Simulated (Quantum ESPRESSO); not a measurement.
# Tuning a hybrid functional on AlAs

Aim: the gap of AlAs for a series of mixing parameters, and the slope.

Calculated with Quantum ESPRESSO 7.5; DFT PBE, scalar-relativistic, plane waves, PseudoDojo norm-conserving pseudopotentials, table sr-pbe-0.4.1-standard, in the first sound run; inputs show where later runs differ.

## Step 1: The starting structure

The structure is cubic, space group F-43m (No. 216). The conventional cell has a = 5.661 Å, b = 5.661 Å, c = 5.661 Å, α = 90.00°, β = 90.00°, γ = 90.00°. Al has 4 As at 2.45 Å nearest. Nearest to As lie 4 Al at 2.45 Å. Farther neighbours are not listed.

As a file:

```cif
data_structure
_symmetry_space_group_name_H-M 'P 1'
_symmetry_Int_Tables_number 1
_cell_length_a 4.0028
_cell_length_b 4.0028
_cell_length_c 4.0028
_cell_angle_alpha 60.000
_cell_angle_beta 60.000
_cell_angle_gamma 60.000
_cell_volume 45.35
loop_
_atom_site_label
_atom_site_type_symbol
_atom_site_fract_x
_atom_site_fract_y
_atom_site_fract_z
_atom_site_occupancy
Al1 Al 0.00000 0.00000 0.00000 1
As2 As 0.75000 0.75000 0.75000 1
```

## Step 2: Ground state

The semilocal ground state, on a finer mesh, as the point of departure.

scf.in

```
&CONTROL
  calculation = 'scf'
  prefix      = 'x'
  outdir      = './tmp'
  pseudo_dir  = './pseudo'
  tprnfor     = .true.
  tstress     = .true.
/
&SYSTEM
  ibrav       = 0
  nat         = 2
  ntyp        = 2
  ecutwfc     = 84.0
  occupations = 'fixed'
  nbnd        = 11
/
&ELECTRONS
  conv_thr         = 1.0d-12
  mixing_beta      = 0.7
  electron_maxstep = 100
/
ATOMIC_SPECIES
 Al     26.9815  Al.upf
 As     74.9216  As.upf
CELL_PARAMETERS angstrom
     0.000000000    2.830400000    2.830400000
     2.830400000    0.000000000    2.830400000
     2.830400000    2.830400000    0.000000000
ATOMIC_POSITIONS crystal
 Al     0.000000000   0.000000000   0.000000000
 As     0.750000000   0.750000000   0.750000000
K_POINTS automatic
 8 8 8 0 0 0
```

Started as:

```bash
$ OMP_NUM_THREADS=1 mpirun -n 4 pw.x -nk 4 -in scf.in > scf.out
```

What it wrote:

```text
Program PWSCF v.7.5

     This program is part of the open-source Quantum ESPRESSO suite
     for quantum simulation of materials; please cite
         "P. Giannozzi et al., J. Phys.:Condens. Matter 21 395502 (2009);
         "P. Giannozzi et al., J. Phys.:Condens. Matter 29 465901 (2017);
         "P. Giannozzi et al., J. Chem. Phys. 152 154105 (2020);
     in publications or presentations arising from this work. More details at

     Message from routine setup:
     using ibrav=0 with symmetry is DISCOURAGED, use correct ibrav instead

     G-vector sticks info
     --------------------
     sticks:   dense  smooth     PW     G-vecs:    dense   smooth      PW
     Sum        1333    1333    379                31879    31879    5029

     Using Slab Decomposition

     bravais-lattice index     =            0
     lattice parameter (alat)  =       7.5642  a.u.
     unit-cell volume          =     306.0343 (a.u.)^3
     number of atoms/cell      =            2
     number of atomic types    =            2
     number of electrons       =        18.00
     number of Kohn-Sham states=           11
     kinetic-energy cutoff     =      84.0000  Ry
     charge density cutoff     =     336.0000  Ry
     scf convergence threshold =      1.0E-12
     mixing beta               =       0.7000
     number of iterations used =            8  plain     mixing
     Exchange-correlation= PBE
                           (   1   4   3   4   0   0   0)

     celldm(1)=   7.564177  celldm(2)=   0.000000  celldm(3)=   0.000000
     celldm(4)=   0.000000  celldm(5)=   0.000000  celldm(6)=   0.000000

     crystal axes: (cart. coord. in units of alat)
               a(1) = (   0.000000   0.707107   0.707107 )
               a(2) = (   0.707107   0.000000   0.707107 )
               a(3) = (   0.707107   0.707107   0.000000 )

     reciprocal axes: (cart. coord. in units 2 pi/alat)
               b(1) = ( -0.707107  0.707107  0.707107 )
               b(2) = (  0.707107 -0.707107  0.707107 )
               b(3) = (  0.707107  0.707107 -0.707107 )

     PseudoPot. # 1 for Al read from file:
     ./pseudo/Al.upf
     Pseudo is Norm-conserving + core correction, Zval =  3.0
     Using radial grid of 1876 points,  6 beta functions with:
                l(1) =   0
                l(2) =   0
                l(3) =   1
                l(4) =   1
                l(5) =   2
                l(6) =   2

     PseudoPot. # 2 for As read from file:
     ./pseudo/As.upf
     Pseudo is Norm-conserving + core correction, Zval = 15.0
     Using radial grid of 1358 points,  6 beta functions with:
                l(1) =   0
                l(2) =   0
                l(3) =   1
                l(4) =   1
                l(5) =   2
                l(6) =   2

     atomic species   valence    mass     pseudopotential
     Al                3.00    26.98150     Al( 1.00)
     As               15.00    74.92160     As( 1.00)

     24 Sym. Ops. (no inversion) found

   Cartesian axes

     site n.     atom                  positions (alat units)
         1        Al     tau(   1) = (   0.0000000   0.0000000   0.0000000  )
         2        As     tau(   2) = (   1.0606602   1.0606602   1.0606602  )

     number of k points=    29
                       cart. coord. in units 2pi/alat
        k(    1) = (   0.0000000   0.0000000   0.0000000), wk =   0.0039062
        k(    2) = (   0.0883883   0.0883883  -0.0883883), wk =   0.0312500
        k(    3) = (   0.1767767   0.1767767  -0.1767767), wk =   0.0312500
        k(    4) = (   0.2651650   0.2651650  -0.2651650), wk =   0.0312500
        k(    5) = (  -0.3535534  -0.3535534   0.3535534), wk =   0.0156250
        k(    6) = (   0.1767767   0.0000000   0.0000000), wk =   0.0234375
        k(    7) = (   0.2651650   0.0883883  -0.0883883), wk =   0.0937500
        k(    8) = (   0.3535534   0.1767767  -0.1767767), wk =   0.0937500
        k(    9) = (  -0.2651650  -0.4419417   0.4419417), wk =   0.0937500
        k(   10) = (  -0.1767767  -0.3535534   0.3535534), wk =   0.0937500
        k(   11) = (  -0.0883883  -0.2651650   0.2651650), wk =   0.0937500
        k(   12) = (   0.0000000  -0.1767767   0.1767767), wk =   0.0468750
        k(   13) = (   0.3535534   0.0000000   0.0000000), wk =   0.0234375
        k(   14) = (   0.4419417   0.0883883  -0.0883883), wk =   0.0937500
        k(   15) = (  -0.1767767  -0.5303301   0.5303301), wk =   0.0937500
        k(   16) = (  -0.0883883  -0.4419417   0.4419417), wk =   0.0937500
[...]
k(   22) = (   0.3535534   0.1767767   0.0000000), wk =   0.0937500
        k(   23) = (  -0.2651650  -0.4419417   0.6187184), wk =   0.1875000
        k(   24) = (  -0.1767767  -0.3535534   0.5303301), wk =   0.0937500
        k(   25) = (  -0.1767767  -0.5303301   0.7071068), wk =   0.0937500
        k(   26) = (  -0.0883883  -0.4419417   0.6187184), wk =   0.1875000
        k(   27) = (   0.0000000  -0.3535534   0.5303301), wk =   0.0937500
        k(   28) = (  -0.7071068   0.1767767  -0.0000000), wk =   0.0468750
        k(   29) = (  -0.7071068   0.3535534   0.0000000), wk =   0.0234375

     Dense  grid:    31879 G-vectors     FFT dimensions: (  45,  45,  45)

     Initial potential from superposition of free atoms

     starting charge      17.9973, renormalised to      18.0000
     Starting wfcs are   13 randomized atomic wfcs

     per-process dynamical memory:    28.6 Mb

     Self-consistent Calculation

     iteration #  1     ecut=    84.00 Ry     beta= 0.70
     Davidson diagonalization with overlap
     ethr =  1.00E-02,  avg # of iterations =  3.5

     Threshold (ethr) on eigenvalues was too large:
     Diagonalizing with lowered threshold

     Davidson diagonalization with overlap
     ethr =  3.43E-04,  avg # of iterations =  3.0

     total energy              =    -216.82928533 Ry
     estimated scf accuracy    <       0.06365087 Ry

     iteration #  2     ecut=    84.00 Ry     beta= 0.70
     Davidson diagonalization with overlap
     ethr =  3.54E-04,  avg # of iterations =  2.0

     total energy              =    -216.83847162 Ry
     estimated scf accuracy    <       0.00612434 Ry

     iteration #  3     ecut=    84.00 Ry     beta= 0.70
     Davidson diagonalization with overlap
     ethr =  3.40E-05,  avg # of iterations =  2.9

     total energy              =    -216.83963878 Ry
     estimated scf accuracy    <       0.00034332 Ry

     iteration #  4     ecut=    84.00 Ry     beta= 0.70
     Davidson diagonalization with overlap
     ethr =  1.91E-06,  avg # of iterations =  4.8

     total energy              =    -216.83966112 Ry
     estimated scf accuracy    <       0.00001639 Ry

     iteration #  5     ecut=    84.00 Ry     beta= 0.70
     Davidson diagonalization with overlap
     ethr =  9.10E-08,  avg # of iterations =  2.6

     total energy              =    -216.83966592 Ry
     estimated scf accuracy    <       0.00000097 Ry

     iteration #  6     ecut=    84.00 Ry     beta= 0.70
     Davidson diagonalization with overlap
     ethr =  5.41E-09,  avg # of iterations =  2.2

     total energy              =    -216.83966605 Ry
     estimated scf accuracy    <       0.00000008 Ry

     iteration #  7     ecut=    84.00 Ry     beta= 0.70
     Davidson diagonalization with overlap
     ethr =  4.40E-10,  avg # of iterations =  3.6

     total energy              =    -216.83966608 Ry
     estimated scf accuracy    <       0.00000002 Ry

     iteration #  8     ecut=    84.00 Ry     beta= 0.70
     Davidson diagonalization with overlap
     ethr =  1.34E-10,  avg # of iterations =  2.0

     total energy              =    -216.83966609 Ry
     estimated scf accuracy    <          1.5E-10 Ry

     iteration #  9     ecut=    84.00 Ry     beta= 0.70
     Davidson diagonalization with overlap
     ethr =  8.08E-13,  avg # of iterations =  4.6

     total energy              =    -216.83966609 Ry
     estimated scf accuracy    <          5.0E-11 Ry

     iteration # 10     ecut=    84.00 Ry     beta= 0.70
     Davidson diagonalization with overlap
     ethr =  2.77E-13,  avg # of iterations =  2.0

     End of self-consistent calculation

          k = 0.0000 0.0000 0.0000 (  3943 PWs)   bands (ev):

   -27.9588 -27.9588 -27.9588 -27.9475 -27.9475  -5.3694   6.5003   6.5003
     6.5003   8.5462  10.7973

          k = 0.0884 0.0884-0.0884 (  3945 PWs)   bands (ev):

   -27.9587 -27.9586 -27.9586 -27.9475 -27.9475  -5.2168   5.0741   6.3395
     6.3395   9.2931  11.0795

          k = 0.1768 0.1768-0.1768 (  3966 PWs)   bands (ev):

   -27.9586 -27.9583 -27.9583 -27.9474 -27.9474  -4.7934   3.1168   6.0220
     6.0220   9.1176  11.4209

          k = 0.2652 0.2652-0.2652 (  3954 PWs)   bands (ev):

   -27.9585 -27.9580 -27.9580 -27.9474 -27.9474  -4.2460   1.5697   5.7685
     5.7685   8.7740  11.3063

          k =-0.3536-0.3536 0.3536 (  3996 PWs)   bands (ev):

   -27.9585 -27.9579 -27.9579 -27.9473 -27.9473  -3.9536   0.9349   5.6763
     5.6763   8.6444  11.1897

          k = 0.1768 0.0000 0.0000 (  3947 PWs)   bands (ev):

   -27.9589 -27.9585 -27.9585 -27.9476 -27.9474  -5.1656   5.1206   6.0022
     6.0022   9.9606  10.1557

          k = 0.2652 0.0884-0.0884 (  3965 PWs)   bands (ev):

   -27.9589 -27.9582 -27.9582 -27.9476 -27.9473  -4.8301   3.6229   5.6173
     5.6555   9.8536  10.6438

          k = 0.3536 0.1768-0.1768 (  3984 PWs)   bands (ev):

   -27.9587 -27.9580 -27.9578 -27.9476 -27.9472  -4.3099   2.0520   5.1821
     5.3954   9.5654  11.0569

          k =-0.2652-0.4419 0.4419 (  3979 PWs)   bands (ev):

   -27.9585 -27.9579 -27.9577 -27.9474 -27.9472  -3.8930   1.1198   4.8037
     5.4064   9.4268  10.9802

          k =-0.1768-0.3536 0.3536 (  3967 PWs)   bands (ev):

   -27.9584 -27.9579 -27.9578 -27.9473 -27.9473  -3.9947   1.3314   4.6635
     5.6388   9.5308  11.1264

          k =-0.0884-0.2652 0.2652 (  3971 PWs)   bands (ev):

   -27.9585 -27.9582 -27.9580 -27.9475 -27.9473  -4.4956   2.5353   4.8370
     6.0112   9.8297  11.5500

          k = 0.0000-0.1768 0.1768 (  3973 PWs)   bands (ev):

   -27.9587 -27.9585 -27.9583 -27.9475 -27.9474  -4.9725   4.0536   5.4458
     6.3361   9.9454  10.9616

          k = 0.3536 0.0000 0.0000 (  3976 PWs)   bands (ev):

   -27.9592 -27.9578 -27.9578 -27.9478 -27.9471  -4.5947   3.2902   5.1593
     5.1593   9.0913  10.2783

          k = 0.4419 0.0884-0.0884 (  3986 PWs)   bands (ev):

   -27.9591 -27.9575 -27.9575 -27.9478 -27.9469  -4.1558   2.2731   4.5416
     4.8884   9.0237  10.2752

          k =-0.1768-0.5303 0.5303 (  3983 PWs)   bands (ev):

   -27.9588 -27.9575 -27.9573 -27.9477 -27.9470  -3.7239   1.4594   3.7748
     4.8871   9.0671  11.6762

          k =-0.0884-0.4419 0.4419 (  3979 PWs)   bands (ev):

   -27.9584 -27.9578 -27.9575 -27.9475 -27.9472  -3.6618   1.3821   3.3589
     5.1529   9.3595  12.3925

          k = 0.0000-0.3536 0.3536 (  3955 PWs)   bands (ev):

[...]
k = 0.5303-0.0000 0.0000 (  3988 PWs)   bands (ev):

[...]
k =-0.0884-0.6187 0.6187 (  3990 PWs)   bands (ev):

[...]
k = 0.0000-0.5303 0.5303 (  3995 PWs)   bands (ev):

[...]
k =-0.7071 0.0000 0.0000 (  3984 PWs)   bands (ev):

[...]
k = 0.3536 0.1768 0.0000 (  3978 PWs)   bands (ev):

   -27.9589 -27.9579 -27.9578 -27.9477 -27.9471  -4.4393   2.7390   4.5492
     5.5255  10.1023  10.7781

          k =-0.2652-0.4419 0.6187 (  3980 PWs)   bands (ev):

   -27.9586 -27.9578 -27.9575 -27.9476 -27.9471  -3.9467   1.7256   3.9644
     5.1438  10.1860  10.9674

          k =-0.1768-0.3536 0.5303 (  3974 PWs)   bands (ev):

   -27.9584 -27.9579 -27.9574 -27.9475 -27.9472  -3.6923   1.2457   3.8137
     4.9605  10.1743  10.7528

          k =-0.1768-0.5303 0.7071 (  3979 PWs)   bands (ev):

   -27.9591 -27.9574 -27.9572 -27.9478 -27.9469  -3.7546   1.6899   3.9480
     4.4642   9.3117  10.2226

          k =-0.0884-0.4419 0.6187 (  3987 PWs)   bands (ev):

   -27.9587 -27.9577 -27.9570 -27.9477 -27.9470  -3.4814   1.3998   3.2994
     4.3005   9.7200  11.6199

          k = 0.0000-0.3536 0.5303 (  3987 PWs)   bands (ev):

   -27.9584 -27.9580 -27.9572 -27.9476 -27.9471  -3.5789   1.5196   3.1548
     4.6170  10.1757  11.7820

          k =-0.7071 0.1768-0.0000 (  3982 PWs)   bands (ev):

   -27.9592 -27.9572 -27.9569 -27.9479 -27.9468  -3.3902   1.2255   3.8096
     3.9637   9.0017   9.9087

          k =-0.7071 0.3536 0.0000 (  3996 PWs)   bands (ev):

   -27.9584 -27.9580 -27.9569 -27.9477 -27.9470  -3.3742   1.4191   3.3264
     3.6795  10.8319  12.1487

     highest occupied, lowest unoccupied level (ev):     6.5003    7.9396

!    total energy              =    -216.83966609 Ry
     estimated scf accuracy    <          3.5E-13 Ry

     The total energy is the sum of the following terms:
     one-electron contribution =    -135.00582601 Ry
     hartree contribution      =      74.91365674 Ry
     xc contribution           =     -49.70877077 Ry
     ewald contribution        =    -107.03872604 Ry

     convergence has been achieved in  10 iterations

     Forces acting on atoms (cartesian axes, Ry/au):

     atom    1 type  1   force =     0.00000000    0.00000000   -0.00000000
     atom    2 type  2   force =    -0.00000000   -0.00000000    0.00000000

     Total force =     0.000000     Total SCF correction =     0.000000

     Computing stress (Cartesian axis) and pressure

          total   stress  (Ry/bohr**3)                   (kbar)     P=       25.65
   0.00017438   0.00000000   0.00000000           25.65        0.00        0.00
   0.00000000   0.00017438   0.00000000            0.00       25.65        0.00
  -0.00000000   0.00000000   0.00017438           -0.00        0.00       25.65

     Writing all to output data dir ./tmp/x.save/ :
     XML data file, charge density, pseudopotentials, collected wavefunctions

   JOB DONE.
```

Wall time 7.8 s (4 MPI ranks of Arm Neoverse V2, shared host); peak memory 0.08 GiB; 31 s of CPU time.

This step gave:

| Property | Result |
| --- | --- |
| free energy | -2950.2540 eV |
| energy per atom | -1475.1270 eV |
| volume per atom | 22.67 Å³ |
| pressure | 2.565 GPa |
| gap on the ground-state mesh | 1.439 eV |

At this level the gap is 1.44 eV on the k-mesh of the self-consistent run, which can miss the band edges.

(Part 1 of 3 ends here.)

[Launcher and loader lines and one remark on files are left out of these logs.]

[Logs are printed without paths, hosts, clocks, repeated set-up lines and the standing remarks that a program may print on its own settings, such as how far it seeks lower states.]

[Hosts, paths, dates, database ids (printed as entryN), source tags and the programs' standing remarks are cut or masked in the printed files.]
